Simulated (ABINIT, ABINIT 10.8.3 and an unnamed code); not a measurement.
# InF3 (R-3c): one GW calculation in two programs

Wanted: a cross-check of GW on InF3 (R-3c) between programs and kinds of potentials.

Method: LDA and many-body steps on it, plane waves, in ABINIT 10.8.3 and the unnamed code.

### 1. The structure

It takes space group R-3c (No. 167, trigonal). Conventional cell: a = 5.204 Å, b = 5.204 Å, c = 14.723 Å, α = 90.00°, β = 90.00°, γ = 120.00°. Nearest to In lie 6 F at 2.08 Å. Nearest to F lie 2 In at 2.08 Å. Farther neighbours and most contacts between anions are not listed.

The cell and positions are those that the Materials Project relaxed with its own functionals (PBE, PBE+U or r2SCAN), kept fixed.

### 2. Empty states on the mesh, 2×2×2 mesh, 243 bands

This step: ABINIT 10.8.3; DFT, LDA, plane waves, norm-conserving pseudopotentials.

The sums over transitions need many empty states on a uniform mesh; this step solves for them.

run.abi

```
acell 3*1.0 Angstrom
rprim 
  2.602141182914 1.502346912402 4.907506134507
  -2.602141182914 1.502346912402 4.907506134507
  0.000000000000 -3.004693824873 4.907506134486
ntypat 2
znucl 49 9
natom 8
typat 1 1 2 2 2 2 2 2
xred 
  0.500000000000 0.500000000000 0.500000000000
  -0.000000000000 0.000000000000 0.000000000000
  0.395709220000 0.750000000000 0.104290780000
  0.750000000000 0.104290780000 0.395709220000
  0.895709220000 0.604290780000 0.250000000000
  0.250000000000 0.895709220000 0.604290780000
  0.604290780000 0.250000000000 0.895709220000
  0.104290780000 0.395709220000 0.750000000000
pp_dirpath "pseudos"
pseudos "In.upf, F.upf"
ecut 36
ngkpt 2 2 2
nshiftk 1
shiftk 0 0 0
kptopt 1
chksymbreak 0
iscf -2
irdden 1
istwfk *1
nband 243
nbdbuf 22
tolwfr 1e-09
nstep 60
prtvol 0
indata_prefix "in"
outdata_prefix "out"
tmpdata_prefix "tmp"
```

Started as:

```console
> OMP_NUM_THREADS=1 mpirun -n 4 abinit run.abi > log
```

Numbers of over 12 decimals in the logs are rounded to 6 here.

Log:

```text
.Version 10.8.3 of ABINIT. v10.8.2 released Aug 2026.

 Symmetries : space group R-3 c (#167); Bravais hR (rhombohedral)
[... echo of the input left out ...]
== DATASET  1 ==================================================================
-   mpi_nproc: 4, omp_nthreads: 1 (-1 if OMP is not activated)

--- !DatasetInfo
iteration_state: {dtset: 1, }
dimensions: {natom: 8, nkpt: 4, mband: 243, nsppol: 1, nspinor: 1, nspden: 1, mpw: 8026, }
cutoff_energies: {ecut:  36.0, pawecutdg:  -1.0, }
[...]
2.92847    2.93169    2.93169    2.96183    2.96248    2.97519    2.97597    2.98234
   2.99770    2.99771    3.00620    3.00620    3.01355    3.01357    3.04671    3.04677
   3.05498    3.05558    3.05599
 prteigrs : prtvol=0 or 1, do not print more k-points.

== END DATASET(S) ==============================================================
================================================================================

 -outvars: echo values of variables after computation  --------
            nband         243
             nkpt           4
          spgroup         167
 [... the other variables as echoed above ...]

 Calculation completed.
```

The job ended after 3 min (4 MPI ranks of Arm Neoverse N1, shared host; peak memory 0.55 GiB; 12 min of CPU time).

This step gave:

- gap: 3.997 eV
- k of the valence top: 0.5, 0.5, 0
- k of the conduction bottom: 0, 0, 0
- least direct gap: 4.029 eV
- k points computed: 4
- lowest point of the top converged band, above the valence top: 78.8983 eV

On this mesh the gap is 3.997 eV.

The density comes from a self-consistent run that is not shown.

### 3. Screening, 2×2×2 mesh, 110 bands, screening to 114.3 eV

The RPA dielectric matrix is built and inverted for each q.

This step: RPA screening on LDA, plane waves, norm-conserving pseudopotentials.

Edit run.abi of step 2 so:

```diff
@@ -26,10 +26,11 @@
 chksymbreak 0
-iscf -2
-irdden 1
 istwfk *1
-nband 243
-nbdbuf 22
-tolwfr 1e-09
-nstep 60
-prtvol 0
+occopt 1
+irdwfk 1
+optdriver 3
+nband 110
+ecuteps 4.2
+inclvkb 2
+awtr 1
+symchi 1
 indata_prefix "in"
```

Log:

```text
.Version 10.8.3 of ABINIT. v10.8.2 released Aug 2026.

 Symmetries : space group R-3 c (#167); Bravais hR (rhombohedral)
[... echo of the input left out ...]
== DATASET  1 ==================================================================
-   mpi_nproc: 4, omp_nthreads: 1 (-1 if OMP is not activated)

--- !DatasetInfo
iteration_state: {dtset: 1, }
dimensions: {natom: 8, nkpt: 4, mband: 110, nsppol: 1, nspinor: 1, nspden: 1, mpw: 8026, }
cutoff_energies: {ecut:  36.0, pawecutdg:  -1.0, }
electrons: {nelect:   6.80000000E+01, charge:   0.00000000E+00, occopt:   1.00000000E+00, tsmear:   1.00000000E-02, }

 SCREENING: Calculation of the susceptibility and dielectric matrices

 Based on a program developped by R.W. Godby, V. Olevano, G. Onida, and L. Reining.
 Incorporated in ABINIT by V. Olevano, G.-M. Rignanese, and M. Torrent.
.Using double precision arithmetic ; gwpc =  8

[... cell and pseudopotentials left out ...]
--------------------------------------------------------------------------------

 ==== K-mesh for the wavefunctions ====
 Number of points in the irreducible wedge :     4
[... list of points left out ...]
 Together with 12 symmetry operations and time-reversal symmetry
 yields     8 points in the full Brillouin Zone.

 ==== Q-mesh for the screening function ====
 Number of points in the irreducible wedge :     4
[... list of points left out ...]
 Together with 12 symmetry operations and time-reversal symmetry
 yields     8 points in the full Brillouin Zone.

 setmesh: FFT mesh size selected  =    40x   40x   40
          total number of points  =        64000

 vcoul_init : cutoff-mode = AUXILIARY_FUNCTION
 q-points for optical limit:   1
     1)      0.000010    0.000020    0.000030

- screening: taking advantage of time-reversal symmetry
- Maximum band index for partially occupied states nbvw = 34
- Remaining bands to be divided among processors   nbcw = 76
- Number of bands treated by each node ~19

 Number of electrons calculated from density =   68.0000; Expected =   68.0000
 average of density, n =  0.087539
 r_s =    1.3971
 omega_plasma =   28.5401 [eV]

 calculating chi0 at frequencies [eV] :
  1    0.000000E+00    0.000000E+00
  2    0.000000E+00    2.854008E+01

--------------------------------------------------------------------------------
  q-point number  1        q = ( 0.000000, 0.000000, 0.000000) [r.l.u.]
--------------------------------------------------------------------------------
[... chi0 elements left out ...]
 For q-point:  0.000010 0.000020 0.000030
  dielectric constant =   2.4482
  dielectric constant without local fields =   2.5713

  Average fulfillment of the sum rule on Im[epsilon] for q-point    1 :     37.19  [%]
[... wings left out ...]
  q-point number  2        q = ( 0.500000, 0.000000, 0.000000) [r.l.u.]
--------------------------------------------------------------------------------
[... chi0 elements left out ...]
  Average fulfillment of the sum rule on Im[epsilon] for q-point    2 :     44.15  [%]

 [... 2 further q-points ...]
```

Elapsed: 60 s, on 4 MPI ranks; peak memory 1.5 GiB; 4 min of CPU time.

Numbers from this step:

- ε∞ with local fields, on this mesh, along the program's q direction: 2.448
- the same without local fields: 2.571
- plasma frequency: 28.54 eV
- plane waves in the screening matrix: 327

Local fields lower ε∞ by 5 %. On a Γ-centred mesh this coarse the value itself is usually too large, while a short band sum pulls it down.

### 4. ABINIT, norm-conserving, Godby-Needs plasmon pole

The self-energy is evaluated for the states that the input lists, and the levels follow from it, in one-shot runs by the linearised quasiparticle equation.

This step: G0W0 on LDA, plane waves, norm-conserving pseudopotentials.

Edit run.abi of step 3 so:

```diff
@@ -29,8 +29,17 @@
 irdwfk 1
-optdriver 3
+optdriver 4
 nband 110
+gwcalctyp 0
+ecutsigx 36
+symsigma 1
+nkptgw 2
+kptgw 
+  0.5000000000 0.5000000000 0.0000000000
+  0.0000000000 0.0000000000 0.0000000000
+bdgw 
+  33 36
+  33 36
 ecuteps 4.2
-inclvkb 2
-awtr 1
-symchi 1
+irdscr 1
+ppmodel 1
 indata_prefix "in"
```

Log:

```text
.Version 10.8.3 of ABINIT. v10.8.2 released Aug 2026.

 Symmetries : space group R-3 c (#167); Bravais hR (rhombohedral)
[... echo of the input left out ...]
== DATASET  1 ==================================================================
-   mpi_nproc: 4, omp_nthreads: 1 (-1 if OMP is not activated)

--- !DatasetInfo
iteration_state: {dtset: 1, }
dimensions: {natom: 8, nkpt: 4, mband: 110, nsppol: 1, nspinor: 1, nspden: 1, mpw: 8026, }
cutoff_energies: {ecut:  36.0, pawecutdg:  -1.0, }
electrons: {nelect:   6.80000000E+01, charge:   0.00000000E+00, occopt:   1.00000000E+00, tsmear:   1.00000000E-02, }

 SIGMA: Calculation of the GW corrections

 Based on a program developped by R.W. Godby, V. Olevano, G. Onida, and L. Reining.
 Incorporated in ABINIT by V. Olevano, G.-M. Rignanese, and M. Torrent.
.Using double precision arithmetic ; gwpc =  8

[... cell and pseudopotentials left out ...]
--------------------------------------------------------------------------------

 ==== K-mesh for the wavefunctions ====
 Number of points in the irreducible wedge :     4
[... list of points left out ...]
 Together with 12 symmetry operations and time-reversal symmetry
 yields     8 points in the full Brillouin Zone.

 ==== Q-mesh for screening function ====
 Number of points in the irreducible wedge :     4
[... list of points left out ...]
 Together with 12 symmetry operations and time-reversal symmetry
 yields     8 points in the full Brillouin Zone.

 vcoul_init : cutoff-mode = AUXILIARY_FUNCTION
 q-points for optical limit:   1
     1)      0.000010    0.000020    0.000030
 setmesh: FFT mesh size selected  =    60x   60x   60
          total number of points  =       216000

 Number of electrons calculated from density =   68.0000; Expected =   68.0000
 average of density, n =  0.087539
 r_s =    1.3971
 omega_plasma =   28.5401 [eV]

 === KS Band Gaps ===
  >>>> For spin  1
   Minimum direct gap =   4.0295 [eV], located at k-point      :   0.0000  0.0000  0.0000
   Fundamental gap    =   3.9974 [eV], Top of valence bands at :   0.5000  0.5000  0.0000
                                       Bottom of conduction at :   0.0000  0.0000  0.0000
 SIGMA fundamental parameters:
 PLASMON POLE MODEL  1
 number of plane-waves for SigmaX                 7987
 number of plane-waves for SigmaC and W            327
 number of plane-waves for wavefunctions          7987
 number of bands                                   110
 number of independent spin polarizations            1
 number of spinorial components                      1
 number of k-points in IBZ                           4
 number of q-points in IBZ                           4
 number of symmetry operations                      12
 number of k-points in BZ                            8
 number of q-points in BZ                            8
 number of frequencies for dSigma/dE                 9
 frequency step for dSigma/dE [eV]                0.25
 number of omega for Sigma on real axis              0
 max omega for Sigma on real axis  [eV]           0.00
 zcut for avoiding poles [eV]                     0.10

 EPSILON^-1 parameters (SCR file):
 dimension of the eps^-1 matrix on file            327
 dimension of the eps^-1 matrix used               327
 number of plane-waves for wavefunctions          7987
 number of bands                                   110
 number of q-points in IBZ                           4
 number of frequencies                               2
 number of real frequencies                          1
 number of imag frequencies                          1

 matrix elements of self-energy operator (all in [eV])

 Perturbative Calculation

--- !SelfEnergy_ee
iteration_state: {dtset: 1, }
kpoint     : [   0.500,    0.500,    0.000, ]
spin       : 1
KS_gap     :    6.522
QP_gap     :   10.132
Delta_QP_KS:    3.610
data: !SigmaeeData |
     Band     E0 <VxcDFT>   SigX SigC(E0)      Z dSigC/dE  Sig(E)    E-E0       E
       33  -1.587 -23.082 -29.140   5.080   0.808  -0.238 -23.872  -0.790  -2.377
       34  -1.436 -22.746 -29.817   5.539   0.800  -0.250 -23.971  -1.225  -2.662
       35   5.086 -17.412 -12.350  -2.270   0.854  -0.171 -15.028   2.384   7.470
       36   6.633 -18.272 -12.582  -2.549   0.848  -0.180 -15.609   2.662   9.296

--- !SelfEnergy_ee
iteration_state: {dtset: 1, }
kpoint     : [   0.000,    0.000,    0.000, ]
spin       : 1
KS_gap     :    4.030
QP_gap     :    7.222
Delta_QP_KS:    3.192
data: !SigmaeeData |
     Band     E0 <VxcDFT>   SigX SigC(E0)      Z dSigC/dE  Sig(E)    E-E0       E
       33  -1.468 -22.631 -29.821   5.583   0.799  -0.251 -23.915  -1.284  -2.752
       34  -1.468 -22.631 -29.821   5.583   0.799  -0.251 -23.915  -1.284  -2.752
       35   2.561 -14.346  -9.831  -2.319   0.869  -0.151 -12.437   1.908   4.470
       36   7.966 -19.069 -12.845  -2.794   0.839  -0.191 -16.190   2.879  10.845

== END DATASET(S) ==============================================================
================================================================================

 -outvars: echo values of variables after computation  --------
           etotal      0.0000000000E+00
            nband         110
             nkpt           4
          spgroup         167
 [... the other variables as echoed above ...]

 Calculation completed.
```

It took 17 s on 4 MPI ranks; peak memory 1.1 GiB.

This step gave:

- G0W0 gap on the points computed: 6.847 eV
- starting gap on the mesh: 3.997 eV
- k of the valence top: 0.5, 0.5, 0
- k of the conduction bottom: 0, 0, 0
- Z at the valence top: 0.808
- Z at the conduction bottom: 0.869
- least direct G0W0 gap on the computed points: 7.222 eV

The gap on the mesh goes from 4.00 eV to 6.85 eV, a correction of +2.85 eV.

### 5. Screening, 2×2×2 mesh, 110 bands, screening to 114.3 eV

This step: RPA screening on LDA, plane waves, norm-conserving pseudopotentials.

Edit run.abi of step 4 so:

```diff
@@ -29,17 +29,14 @@
 irdwfk 1
-optdriver 4
+optdriver 3
 nband 110
-gwcalctyp 0
-ecutsigx 36
-symsigma 1
-nkptgw 2
-kptgw 
-  0.5000000000 0.5000000000 0.0000000000
-  0.0000000000 0.0000000000 0.0000000000
-bdgw 
-  33 36
-  33 36
 ecuteps 4.2
-irdscr 1
-ppmodel 1
+inclvkb 2
+awtr 1
+symchi 1
+gwcalctyp 2
+nfreqre 16
+freqremax 40 eV
+nfreqim 8
+spmeth 1
+nomegasf 120
 indata_prefix "in"
```

Log:

```text
.Version 10.8.3 of ABINIT. v10.8.2 released Aug 2026.

 Symmetries : space group R-3 c (#167); Bravais hR (rhombohedral)
[... echo of the input left out ...]
== DATASET  1 ==================================================================
-   mpi_nproc: 4, omp_nthreads: 1 (-1 if OMP is not activated)

--- !DatasetInfo
iteration_state: {dtset: 1, }
dimensions: {natom: 8, nkpt: 4, mband: 110, nsppol: 1, nspinor: 1, nspden: 1, mpw: 8026, }
cutoff_energies: {ecut:  36.0, pawecutdg:  -1.0, }
electrons: {nelect:   6.80000000E+01, charge:   0.00000000E+00, occopt:   1.00000000E+00, tsmear:   1.00000000E-02, }

 SCREENING: Calculation of the susceptibility and dielectric matrices

 Based on a program developped by R.W. Godby, V. Olevano, G. Onida, and L. Reining.
 Incorporated in ABINIT by V. Olevano, G.-M. Rignanese, and M. Torrent.
.Using double precision arithmetic ; gwpc =  8

[... cell and pseudopotentials left out ...]
--------------------------------------------------------------------------------

 ==== K-mesh for the wavefunctions ====
 Number of points in the irreducible wedge :     4
[... list of points left out ...]
 Together with 12 symmetry operations and time-reversal symmetry
 yields     8 points in the full Brillouin Zone.

 ==== Q-mesh for the screening function ====
 Number of points in the irreducible wedge :     4
[... list of points left out ...]
 Together with 12 symmetry operations and time-reversal symmetry
 yields     8 points in the full Brillouin Zone.

 setmesh: FFT mesh size selected  =    40x   40x   40
          total number of points  =        64000

 vcoul_init : cutoff-mode = AUXILIARY_FUNCTION
 q-points for optical limit:   1
     1)      0.000010    0.000020    0.000030

- screening: taking advantage of time-reversal symmetry
- Maximum band index for partially occupied states nbvw = 34
- Remaining bands to be divided among processors   nbcw = 76
- Number of bands treated by each node ~19

 Number of electrons calculated from density =   68.0000; Expected =   68.0000
 average of density, n =  0.087539
 r_s =    1.3971
 omega_plasma =   28.5401 [eV]

 calculating chi0 at frequencies [eV] :
  1    0.000000E+00    0.000000E+00
  2    2.666667E+00    0.000000E+00
  3    5.333333E+00    0.000000E+00
[...]
23    0.000000E+00    7.268661E+01
 24    0.000000E+00    1.023435E+02

--------------------------------------------------------------------------------
  q-point number  1        q = ( 0.000000, 0.000000, 0.000000) [r.l.u.]
--------------------------------------------------------------------------------
[... chi0 elements left out ...]
  [... further frequencies ...]

 No. of calculated frequencies >  15, stop printing
 For q-point:  0.000010 0.000020 0.000030
  dielectric constant =   2.4500
  dielectric constant without local fields =   2.5732

  Average fulfillment of the sum rule on Im[epsilon] for q-point    1 :     37.19  [%]
[... wings left out ...]
  q-point number  2        q = ( 0.500000, 0.000000, 0.000000) [r.l.u.]
--------------------------------------------------------------------------------
[... chi0 elements left out ...]
  [... further frequencies ...]

 No. of calculated frequencies >  15, stop printing
  Average fulfillment of the sum rule on Im[epsilon] for q-point    2 :     44.15  [%]

 [... 2 further q-points ...]
```

The job ended after 72 s (4 MPI ranks; peak memory 2.2 GiB).

This step gave:

- ε∞ with local fields, on this mesh, along the program's q direction: 2.45
- the same without local fields: 2.573
- plasma frequency: 28.54 eV
- plane waves in the screening matrix: 327

(Continued in part 2 of 3.)

[Paths, hosts, dates, memory and timing lines, banners, echoed tables and standing remarks are left out of the program output.]

[Logs are printed without paths, hosts, clocks, repeated set-up lines and the standing remarks that a program may print on its own settings, such as how far it seeks lower states.]

[Runs of the session that timed out or met a known fault of the program may be left out.]

[Hosts, paths, dates, database ids (printed as entryN), source tags and the programs' standing remarks are cut or masked in the printed files.]

[G0W0 gaps are taken among the corrected bands and points alone; a level outside them can change the order at an edge.]

[Where the unnamed code stands beside ABINIT at settings called matched, ABINIT's density can come from a denser mesh and the files from another edition; pairs whose starting gaps differed by over 0.03 eV were left out, so agreement reads better than it is.]
